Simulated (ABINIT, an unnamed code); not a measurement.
Two runs on AlHO2 (Pmn2_1).

```
Al H O
1.0
     2.83203    0.00000    0.00000
     0.00000    4.22417    0.00000
     0.00000    0.00000    4.71247
Al H O
2 2 4
Direct
  0.00000 0.72510 0.00000
  0.50000 0.27490 0.50000
  0.00000 0.80020 0.48340
  0.50000 0.19980 0.98340
  0.00000 0.50130 0.65600
  0.50000 0.49870 0.15600
  0.00000 0.00080 0.35300
  0.50000 0.99920 0.85300
```

The cell and positions come from the Crystallography Open Database and are kept as given unless a step says otherwise.

The first (ABINIT, G0W0 on LDA, norm-conserving files, 4×2×2 mesh, 53 bands, screening to 114.3 eV, Godby-Needs plasmon pole) moved the gap on the mesh from 6.01 eV to 8.50 eV.

Q: What gap does the second give (unnamed code, G0W0 on LDA, norm-conserving files, 4×2×2 mesh, 53 bands, screening to 114.29 eV, Godby-Needs plasmon pole)?

8.56 eV, that is +0.06 eV from the first. The unnamed code solves the quasiparticle equation, where the first program linearises it; linearised, the unnamed code gives 8.574 eV. The starting gaps are 6.011 eV and 6.008 eV, so the corrections differ by +0.065 eV. No run here separates the causes.

In the G0W0 run levels were corrected at 1 k point alone, so a gap called «on the mesh» is the least over those, and an edge elsewhere would be missed.

Mesh or cutoff lie under what a gap needs, so these runs test behaviour and cost; their gaps are not to be quoted.

Measured cost of this study's runs, whether or not they are used above (LDA, AlHO2, 8 atoms), on shared hosts:

| program | run | k-mesh | cutoff | bands | empty bands | screening cutoff | frequencies | hardware | wall time |
| --- | --- | --- | --- | --- | --- | --- | --- | --- | --- |
| unnamed code | G0W0 | 4×2×2 | 979.6 eV | – | 37 | 114.3 eV | plasmon pole | 4 threads of Arm Neoverse N1 | 8 s |

Each time is that of one step. Some steps read the files of earlier runs, which need not all be listed here.

[Paths, hosts, dates, memory and timing lines, banners, echoed tables and standing remarks are left out of the program output.]

[Logs are printed without paths, hosts, clocks, repeated set-up lines and the standing remarks that a program may print on its own settings, such as how far it seeks lower states.]

[Runs of the session that timed out or met a known fault of the program may be left out.]

[Hosts, paths, dates, database ids (printed as entryN), source tags and the programs' standing remarks are cut or masked in the printed files.]

[G0W0 gaps are taken among the corrected bands and points alone; a level outside them can change the order at an edge.]

[Where the unnamed code stands beside ABINIT at settings called matched, ABINIT's density can come from a denser mesh and the files from another edition; pairs whose starting gaps differed by over 0.03 eV were left out, so agreement reads better than it is.]
